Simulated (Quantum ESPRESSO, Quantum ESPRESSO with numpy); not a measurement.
Entries from a set of simulations; values are calculated unless marked as measured.

```
! title: RbH: polar coupling, polarons and model mobilities
! method: DFT LDA, scalar-relativistic, plane waves, PseudoDojo norm-conserving pseudopotentials
! program: Quantum ESPRESSO 7.5 and Quantum ESPRESSO with numpy post-processing
! settings of one run: cutoff 74 Ry, 6×6×6 k-mesh, fixed occupations, acoustic sum rule “simple”, q direction (1, 0, 0)
! notes: The database entry behind the starting cell differs from later determinations by our own check (0.1 to 0.3 % short, probably kX units). The continuum model cannot tell whether a carrier traps itself on a few atoms, as holes do in many halides and oxides. Two models stand side by side: the polaron model dresses the carrier and counts polar modes alone, while the relaxation-time model keeps the bare mass and adds acoustic and impurity scattering, so their mobilities need not agree. Hellwarth’s formula also reads low where kT is well under the phonon energy, by about 3kT/2ħω. These are closed-form models on parabolic, isotropic bands, good for trends. They leave out intervalley, optical deformation and piezoelectric scattering, so where polar coupling is weak the mobilities can be several times too high, for holes up to ten times. Semilocal functionals usually give gaps that are too small, and light masses that are too light along with them. Spin–orbit coupling is left out, which can shift and split bands of the heavier elements.
! electron polaron: α = 1.53, binding 148 meV, Hellwarth mobility (polar modes) 87.4 cm²/Vs at 300 K
! hole polaron: α = 2.11, binding 206 meV, Hellwarth mobility (polar modes) 34 cm²/Vs at 300 K
! electron mobility, model, 300 K, 1e17 cm⁻³: 279 cm²/Vs
! electron hydrogenic level: 95.2 meV, effective-mass donor or acceptor, conductivity mass and static constant
! electron bohr radius: 9.66 Å
! Fröhlich estimate of the gap shift: -343 meV, zero-point, weak-coupling estimate
CELL_PARAMETERS angstrom
0.00000 2.89298 2.89298
2.89298 0.00000 2.89298
2.89298 2.89298 0.00000
ATOMIC_POSITIONS crystal
Rb 0.00000 0.00000 0.00000
H 0.50000 0.50000 0.50000
```

Wall times in the study that this comes from, which may hold more runs than are used here (LDA, RbH, 2 atoms, cutoff 74 Ry), on shared hosts:

| program | run | k-mesh | dense mesh | hardware | runs | wall time |
| --- | --- | --- | --- | --- | --- | --- |
| Quantum ESPRESSO's pw.x | SCF | 6×6×6 | – | 4 MPI ranks of Arm Neoverse V1 | 8 | 2.6 to 5.2 s each |
| Quantum ESPRESSO's pw.x | cell relaxation | 6×6×6 | – | 4 MPI ranks of Arm Neoverse V1 | 1 | 20 s |
| Quantum ESPRESSO's pw.x | states at fixed density | 20×20×20 | 20×20×20 | 4 MPI ranks of Arm Neoverse V1 | 1 | 41 s |
| Quantum ESPRESSO's pw.x | bands at fixed density | – | – | 4 MPI ranks of Arm Neoverse V1 | 8 | 1.7 to 18 s each |
| Quantum ESPRESSO's ph.x | phonons by linear response | 6×6×6 | – | 4 MPI ranks of Arm Neoverse V1 | 1 | 34 s |
| Quantum ESPRESSO's dynmat.x | zone-centre modes, IR and Raman | 6×6×6 | – | 1 thread of Arm Neoverse V1 | 2 | 0.46 to 0.47 s each |

Each time is that of one step. Some steps read the files of earlier runs, which need not all be listed here.

[Launcher and loader lines and one remark on files are left out of these logs.]

[Logs are printed without paths, hosts, clocks, repeated set-up lines and the standing remarks that a program may print on its own settings, such as how far it seeks lower states.]

[Hosts, paths, dates, database ids (printed as entryN), source tags and the programs' standing remarks are cut or masked in the printed files.]
